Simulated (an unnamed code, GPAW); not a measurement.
**Accuracy in the optics of HfS2 (model structure)**

Aim: to see which settings the spectrum of HfS2 (model structure) depends on. The structure is a model built here, which may or may not match a known phase. The cell is first relaxed with the unnamed code.

Calculated with GPAW 26.7.0; DFT, revPBE, plane-wave PAW (GPAW data sets), scalar-relativistic, RPA, optical limit.

### Step 1. Starting point

The cell holds 3 atoms: 1 Hf and 2 S. Its edges and angles: a = 3.536 Å, b = 3.536 Å, c = 29.703 Å, α = 90.0°, β = 90.0°, γ = 120.0°. All Ti replaced by Hf in a single layer of TiS2. Vacuum lies along c. The height across the vacuum is the one that the program set for its solve, not the one typed.

### Step 2. Relaxation

Spectra hang on bond lengths, so the cell is first brought to its minimum.

This step: DFT, revPBE, plane-wave PAW, default files, scalar-relativistic, relaxation (unnamed code).

input.yaml reads:

```yaml
crystal:
  lattice:
    - [3.53649189, 0.0, 0.0]
    - [-1.76824595, 3.06269182, 0.0]
    - [0.0, 0.0, 18.8475]
  atoms:
    - { symbol: Hf, position: [0.0, 0.0, 0.5] }
    - { symbol: S, position: [0.33333333, 0.66666667, 0.42170327] }
    - { symbol: S, position: [0.66666667, 0.33333333, 0.57829673] }
  periodic: [true, true, false]
kpoints:
  mp_grid: { grid: [7, 7, 1] }
scf:
  occupations: { method: fermi_dirac, width: 0.05 }
hamiltonian:
  xc: revpbe
output:
  forces: true
  stress: true
relax:
  f_tol: 0.02
  max_steps: 50
  cell: {}
```

On the command line:

```console
dft run input.yaml --threads 1 --pin off --max-ram 4096MiB --backend cpu --events-out ev --progress --plain --runs-dir out
```

Numbers of over 12 decimals in the logs are rounded to 6 here.

What it wrote:

```text
[...]
F+E_penalty+E_count = -17544.10484043 eV   max|allowed force component| = 8.544e-4 eV/Å   (the final SCF, on the basis selected at the relaxed cell)
  cell:  # Å, volume = 348.4470 Å³
    - [3.680480, 3.004285232512745e-9, 0]
    - [-1.840240, 3.187389, 0]
    - [0, 0, 29.702790]
  atoms:
    - { symbol: Hf, position: [0, 0, 0.317268] }
    - { symbol: S, position: [0.333333, 0.666667, 0.268578] }
    - { symbol: S, position: [0.666667, 0.333333, 0.365958] }
[key lines of the parts left out:]
SCF converged after 7 iterations
Free energy (F): -17544.104840 eV
Fermi energy:    -5.695390 eV
P = ½ c Tr σ = -0.0063 N/m
```

Elapsed: 15 s, on 1 thread of Arm Neoverse V2, shared host; peak memory 0.48 GiB.

With the open boundary the program solves in a cell lengthened to 29.7 Å along the normal; volumes below are of that cell.

The steps of the relaxation:

| step | energy less that of the first step (eV) | largest force component (eV/Å) | volume (Å³) |
| --- | --- | --- | --- |
| 1 | 0.0000 | 0.4326 | 321.72 |
| 2 | -0.1247 | 0.0840 | 348.92 |
| 3 | -0.1249 | 0.0655 | 349.21 |
| 4 | -0.1254 | 0.0003 | 348.45 |
| 5* | -0.1263 | 0.0009 | 348.45 |

Relaxation steps marked * repeat the geometry before them on a plane-wave basis chosen anew for their cell, so energy and pressure can jump there.

The run keeps the 12 symmetry operations that it works with, so distortions that break them were not tested.

| cell as run | before | after | change |
| --- | --- | --- | --- |
| a (Å) | 3.536 | 3.680 | +4.1 % |
| b (Å) | 3.536 | 3.680 | +4.1 % |

The atoms that moved most (Å, along periodic axes as changes of fractional coordinates times the final cell, across vacuum about the mean position):

```csv
atom,dx,dy,dz,length
S3,0.000,0.000,-0.029,0.029
S2,0.000,0.000,0.029,0.029
```

Final coordinates:

```cif
data_structure
_symmetry_space_group_name_H-M 'P 1'
_symmetry_Int_Tables_number 1
_cell_length_a 3.6805
_cell_length_b 3.6805
_cell_length_c 29.7028
_cell_angle_alpha 90.000
_cell_angle_beta 90.000
_cell_angle_gamma 120.000
_cell_volume 348.45
loop_
_atom_site_label
_atom_site_type_symbol
_atom_site_fract_x
_atom_site_fract_y
_atom_site_fract_z
_atom_site_occupancy
Hf1 Hf 0.00000 0.00000 0.31727 1
S2 S 0.33333 0.66667 0.26858 1
S3 S 0.66667 0.33333 0.36596 1
```

The relaxation ends with a largest force component of 8.5e-4 eV/Å.

### Step 3. Ground state

First the ground state: is it a metal or has it a gap?

This step: DFT, revPBE, plane-wave PAW (GPAW data sets), scalar-relativistic, ground state (GPAW 26.7.0).

The cell differs from the one that the last finished run ended in (c 29.703 → 18.848 Å).

gs.py reads:

```python
from ase import Atoms
from ase.dft.bandgap import bandgap
from gpaw import GPAW, PW, FermiDirac

atoms = Atoms(['Hf', 'S', 'S'],
              cell=[[3.68047985, 0.00000000, 0.00000000],
                    [-1.84023993, 3.18738904, 0.00000000],
                    [0.00000000, 0.00000000, 18.84750000]],
              scaled_positions=[[1.00000000, 1.00000000, 0.50000000],
                                [0.33333333, 0.66666667, 0.42326695],
                                [0.66666667, 0.33333333, 0.57673305]],
              pbc=[True, True, False])
atoms.calc = GPAW(mode=PW(450), xc='revPBE', kpts={'size': (7, 7, 1), 'gamma': True},
                  occupations=FermiDirac(0.05), maxiter=150, txt='gs.txt')
print('energy (eV)', atoms.get_potential_energy())
print('Fermi level (eV)', atoms.calc.get_fermi_level())
print('valence electrons', atoms.calc.get_number_of_electrons())
print('gap (eV)', bandgap(atoms.calc, output=None)[0])
print('direct gap (eV)', bandgap(atoms.calc, direct=True, output=None)[0])
atoms.calc.write('gs.gpw')
```

On the command line:

```console
OMP_NUM_THREADS=1 python gs.py
```

What it wrote:

```text
__  _  _
 | _ |_)|_||  |
 |__||  | ||/\| - 26.7.0

Versions:
  Python: 3.12.14
  ASE:    3.29.0
  Numpy:  2.5.5
  Scipy:  1.18.1
  Libxc:  7.0.0

Input parameters:
  mode=PW(ecut=450.000000),
  kpts=MonkhorstPack(size=(7, 7, 1), gamma=True),
  maxiter=150,
  occupations=Occupations(name='fermi-dirac', width=0.05, fixmagmom=False),
  xc=XC(name='revPBE')

Diagonalizing LCAO Hamiltonian
Converting LCAO to pw mode

[...]
|         17 |         2.804 |     0.000 |
|         18 |         3.212 |     0.000 |

Gap: 1.453 eV
Transition (v -> c):
  (s=0, k=0, n=11, [0.00, 0.00, 0.00]) -> (s=0, k=18, n=12, [0.43, -0.43, 0.00])
Direct/indirect transitions are different
Direct gap: 2.130 eV
Transition at: (s=0, k=0, n=11, [0.00, 0.00, 0.00])
vacuum-level: 3.526  # V

--- standard output ---
energy (eV) -19.615138
Fermi level (eV) -2.181236
valence electrons 24.0
gap (eV) 1.452662
direct gap (eV) 2.130499
[key lines of the parts left out:]
Converged in 14 steps
Free energy:     -19.615138
dipole moment: (-6.682676, -11.574734, -0.000075)  # |e|*Ang
```

Numbers from this step:

| Property | Result |
| --- | --- |
| energy | -19.62 eV |
| Fermi energy | -2.181 eV |
| gap on the k-mesh | 1.453 eV |
| direct gap on the mesh | 2.130 eV |
| electrons | 24 |

There is a gap, 1.45 eV on this mesh (points off the mesh can give less), so no carriers' term is needed.

### Step 4. Bands for the response

At the fixed density, many empty bands are solved on the mesh of the response, since the spectrum sums over them.

This step: DFT, revPBE, plane-wave PAW (GPAW data sets), scalar-relativistic, bands at fixed density (GPAW 26.7.0).

nscf.py reads:

```python
from ase.dft.bandgap import bandgap
from gpaw import GPAW, FermiDirac

calc = GPAW('gs.gpw').fixed_density(kpts={'size': (18, 18, 1), 'gamma': True}, nbands=34, convergence={'bands': 28},
                                    occupations=FermiDirac(0.001), txt='nscf.txt')
print('gap (eV)', bandgap(calc, output=None)[0])
print('direct gap (eV)', bandgap(calc, direct=True, output=None)[0])
calc.write('full.gpw', mode='all')
```

On the command line:

```console
OMP_NUM_THREADS=1 python nscf.py
```

What it wrote:

```text
Diagonalizing LCAO Hamiltonian
Converting LCAO to pw mode
convergence criteria:
- Maximum integral of absolute [eigenst]ate change: 4e-08 eV^2 / valence electron
maximum number of iterations: 150

SCF iterations
|iter     |      energy | eigst |  dens |
|iter:   1||             | +2.46 |       |
|iter:   2||             | +1.23 |       |
|iter:   3||             | +0.30 |       |
[...]
|iter:  11||             | -6.61 |       |
|iter:  12||             | -7.18 |       |
|iter:  13||             | -7.67c|       |
SCF steps: 13
  __  _  _
 | _ |_)|_||  |
 |__||  | ||/\| - 26.7.0

Versions:
  Python: 3.12.14
  ASE:    3.29.0
  Numpy:  2.5.5
  Scipy:  1.18.1
  Libxc:  7.0.0

Input parameters:
  mode=PW(ecut=450.000000),
  convergence={'bands': 28},
  gpts=array([20, 20, 96]),
  kpts=MonkhorstPack(size=(18, 18, 1), gamma=True),
  maxiter=150,
  nbands=34,
  occupations=Occupations(name='fermi-dirac', width=0.001, fixmagmom=False),
  parallel={},
  xc=XC(name='revPBE')

--- standard output ---
gap (eV) 1.421952
direct gap (eV) 2.130499
```

This step gave:

```
gap on the k-mesh : 1.422 eV
```

### Step 5. Dielectric function, RPA

Local fields let the induced charge screen the field inside the cell, which as a rule lowers ε, most along directions where the density is uneven.

This step: DFT, revPBE, plane-wave PAW (GPAW data sets), scalar-relativistic, RPA, optical limit (GPAW 26.7.0).

df.py reads:

```python
from gpaw.response.df import DielectricFunction

df = DielectricFunction('full.gpw', frequencies={'type': 'nonlinear', 'domega0': 0.03, 'omega2': 8},
                        ecut=50,
                        eta=0.1,
                        nbands=28,
                        truncation='2D',
                        txt='df.txt')
for direction in ['x', 'z']:
    df.get_polarizability(xc='RPA', direction=direction, filename=f'df_{direction}.csv')
```

On the command line:

```console
OMP_NUM_THREADS=1 python df.py
```

What it wrote:

```text
Using integrator: PointIntegrator
NonLinearFrequencyDescriptor(from 0.000 to 75.754 eV, 514 points)
Nonperiodic BCs:  [False False  True]
Using integrator: PointIntegrator
NonLinearFrequencyDescriptor(from 0.000 to 75.754 eV, 514 points)
Nonperiodic BCs:  [False False  True]

Calculating chi0 body with:
    Ground state adapter containing:
    Number of spins: 1
    Number of kpoints: 324
    Number of irreducible kpoints: 164
    Number of completely occupied states: 12
    Number of partially occupied states: 12

    Linear response parametrization:
    q_c: [0.0, 0.0, 0.0]
[...]
Calculating chi0 optical extensions with:
    Ground state adapter containing:
    Number of spins: 1
    Number of kpoints: 324
    Number of irreducible kpoints: 164
    Number of completely occupied states: 12
    Number of partially occupied states: 12

    Linear response parametrization:
    Number of frequency points: 514
    Planewave cutoff: 50.0
    Number of bands: 28
    Number of planewaves: 177
    Broadening (eta): 0.1
Integrating chi0 head and wings.

Symmetries of q_c:
    Direct symmetries (Uq -> q): 2
    Indirect symmetries (TUq -> q): 0
In total 2 allowed symmetries.

164 groups of equivalent kpoints. 49.382716% reduction.

Integral kind: spectral function wings
```

Read-outs, printed or worked out from the files:

| Item | Value |
| --- | --- |
| static polarisability along x | 3.367 Å |
| strongest absorbance peak | 6.203 eV |
| peak absorbance | 14.27 % |

Values under the direct gap are tails of Lorentzian lines. Absorbance of the free sheet, E ∥ x against photon energy; read off at these points:

photon energy (eV), absorbance of the free sheet, E ∥ x (%) and a bar:
```
    0.000        0.0 
    0.250        0.0 
    0.500        0.0 
    0.750        0.0 
    1.000        0.0 
    1.250        0.1 
    1.500        0.2 
    1.750        0.3 #
    2.000        0.9 ##
    2.250        3.2 #######
    2.500        8.4 ##################
    2.750       11.1 ########################
    2.859       13.0 ############################
    3.000        7.9 #################
    3.250        4.5 ##########
    3.468        6.3 ##############
    3.500        5.8 ############
    3.750        2.9 ######
    4.000        3.2 #######
    4.250        3.7 ########
    4.500        4.9 ##########
    4.750        4.2 #########
    5.000        5.8 ############
    5.250       10.4 ######################
    5.500       11.3 ########################
    5.715       11.5 #########################
    5.750       11.3 ########################
    6.000       12.7 ###########################
    6.250       14.0 ##############################
    6.500       12.8 ###########################
    6.750       12.4 ###########################
    7.000       13.1 ############################
    7.041       13.2 ############################
    7.250       11.7 #########################
    7.500        9.1 ####################
    7.750        9.5 ####################
```

### Step 6. Broadening, 0.3 eV

Only the lines' width or shape changes, not the transitions.

Edit df.py of step 5 so:

```diff
@@ -4,3 +4,3 @@
                         ecut=50,
-                        eta=0.1,
+                        eta=0.3,
                         nbands=28,
@@ -8,3 +8,3 @@
                         txt='df.txt')
-for direction in ['x', 'z']:
+for direction in ['x']:
     df.get_polarizability(xc='RPA', direction=direction, filename=f'df_{direction}.csv')
```

On the command line:

```console
OMP_NUM_THREADS=1 python df.py
```

What it wrote:

```text
Using integrator: PointIntegrator
NonLinearFrequencyDescriptor(from 0.000 to 75.754 eV, 514 points)
Nonperiodic BCs:  [False False  True]
Using integrator: PointIntegrator
NonLinearFrequencyDescriptor(from 0.000 to 75.754 eV, 514 points)
Nonperiodic BCs:  [False False  True]

Calculating chi0 body with:
    Ground state adapter containing:
    Number of spins: 1
    Number of kpoints: 324
    Number of irreducible kpoints: 164
    Number of completely occupied states: 12
    Number of partially occupied states: 12

    Linear response parametrization:
    q_c: [0.0, 0.0, 0.0]
[...]
Calculating chi0 optical extensions with:
    Ground state adapter containing:
    Number of spins: 1
    Number of kpoints: 324
    Number of irreducible kpoints: 164
    Number of completely occupied states: 12
    Number of partially occupied states: 12

    Linear response parametrization:
    Number of frequency points: 514
    Planewave cutoff: 50.0
    Number of bands: 28
    Number of planewaves: 177
    Broadening (eta): 0.3
Integrating chi0 head and wings.

Symmetries of q_c:
    Direct symmetries (Uq -> q): 2
    Indirect symmetries (TUq -> q): 0
In total 2 allowed symmetries.

164 groups of equivalent kpoints. 49.382716% reduction.

Integral kind: spectral function wings
```

Read-outs, printed or worked out from the files:

```
static polarisability along x : 3.346 Å
strongest absorbance peak     : 6.255 eV
peak absorbance               : 12.16 %
```

The runs together. Absorbance of the free sheet against photon energy; read off at these points:

```csv
photon energy (eV),base run (%),"broadening, 0.3 eV (%)"
0.000,0,0
0.250,0.00213,0.00628
0.500,0.00894,0.0262
0.750,0.0218,0.0638
1.000,0.0441,0.128
1.250,0.0825,0.236
1.500,0.154,0.431
1.750,0.314,0.818
2.000,0.867,1.69
2.250,3.18,3.50
2.500,8.39,6.22
2.750,11.1,8.05
2.819,12.5,8.17
2.859,13.0,8.11
3.000,7.86,7.27
3.250,4.49,5.64
3.468,6.34,5.10
3.500,5.78,4.99
3.750,2.91,4.11
4.000,3.22,3.96
4.250,3.66,4.25
4.500,4.90,4.81
4.750,4.20,5.34
5.000,5.80,6.64
5.250,10.4,8.72
5.500,11.3,9.98
5.715,11.5,10.5
5.750,11.3,10.6
6.000,12.7,11.5
6.250,14.0,12.2
6.282,13.7,12.2
6.500,12.8,11.9
6.750,12.4,11.8
7.000,13.1,11.8
7.041,13.2,11.7
7.250,11.7,10.9
7.500,9.10,9.83
7.750,9.47,9.45
```

The static polarisability goes from 3.37 to 3.35 Å and the strongest peak goes from 6.20 to 6.26 eV.

### Step 7. Tetrahedron sum

Tetrahedron integration interpolates energies linearly between mesh points.

Edit df.py of step 6 so:

```diff
@@ -4,5 +4,6 @@
                         ecut=50,
-                        eta=0.3,
+                        eta=0.1,
                         nbands=28,
                         truncation='2D',
+                        integrationmode='tetrahedron integration',
                         txt='df.txt')
```

On the command line:

```console
OMP_NUM_THREADS=1 python df.py
```

What it wrote:

```text
Using integrator: TetrahedronIntegrator
NonLinearFrequencyDescriptor(from 0.000 to 75.754 eV, 514 points)
Nonperiodic BCs:  [False False  True]
Using integrator: TetrahedronIntegrator
NonLinearFrequencyDescriptor(from 0.000 to 75.754 eV, 514 points)
Nonperiodic BCs:  [False False  True]

Calculating chi0 body with:
    Ground state adapter containing:
    Number of spins: 1
    Number of kpoints: 324
    Number of irreducible kpoints: 164
    Number of completely occupied states: 12
    Number of partially occupied states: 12

    Linear response parametrization:
[...]
164 groups of equivalent kpoints. 49.382716% reduction.

Calculating chi0 optical extensions with:
    Ground state adapter containing:
    Number of spins: 1
    Number of kpoints: 324
    Number of irreducible kpoints: 164
    Number of completely occupied states: 12
    Number of partially occupied states: 12

    Linear response parametrization:
    Number of frequency points: 514
    Planewave cutoff: 50.0
    Number of bands: 28
    Number of planewaves: 177
    Broadening (eta): 0.1
Integrating chi0 head and wings.

Symmetries of q_c:
    Direct symmetries (Uq -> q): 2
    Indirect symmetries (TUq -> q): 0
In total 2 allowed symmetries.

164 groups of equivalent kpoints. 49.382716% reduction.
```

Read-outs, printed or worked out from the files:

* static polarisability along x: 3.279 Å
* strongest absorbance peak: 6.246 eV
* peak absorbance: 14.74 %

The tetrahedron sum gives smoother curves; where it departs from the point sum, at least one of the two isn't converged on this mesh.

The runs together. Absorbance of the free sheet against photon energy; read off at these points:

```
photon energy (eV)  base run (%)  tetrahedron sum (%)
             0.000             0                    0
             0.250       0.00213              0.00194
             0.500       0.00894              0.00809
             0.750        0.0218               0.0196
             1.000        0.0441               0.0391
             1.250        0.0825               0.0719
             1.500         0.154                0.130
             1.750         0.314                0.246
             2.000         0.867                0.541
             2.250          3.18                 1.91
             2.500          8.39                 6.69
             2.750          11.1                 12.5
             2.859          13.0                 11.3
             3.000          7.86                 8.65
             3.250          4.49                 6.47
             3.468          6.34                 5.01
             3.500          5.78                 4.83
             3.750          2.91                 3.93
             4.000          3.22                 3.58
             4.250          3.66                 3.69
             4.500          4.90                 4.44
             4.750          4.20                 4.01
             5.000          5.80                 5.76
             5.250          10.4                 9.62
             5.500          11.3                 10.8
             5.715          11.5                 10.7
             5.750          11.3                 10.8
             6.000          12.7                 12.6
             6.250          14.0                 14.7
             6.500          12.8                 12.4
             6.750          12.4                 12.5
             7.000          13.1                 13.4
             7.041          13.2                 13.3
             7.250          11.7                 11.3
             7.500          9.10                 8.75
             7.750          9.47                 9.35
```

The static polarisability goes from 3.37 to 3.28 Å and the strongest peak goes from 6.20 to 6.25 eV.

[end of part 1 of 2]

[Machine, clock and banner lines and Python warnings are left out of the logs.]

[Logs are printed without paths, hosts, clocks, repeated set-up lines and the standing remarks that a program may print on its own settings, such as how far it seeks lower states.]

[Hosts, paths, dates, database ids (printed as entryN), source tags and the programs' standing remarks are cut or masked in the printed files.]
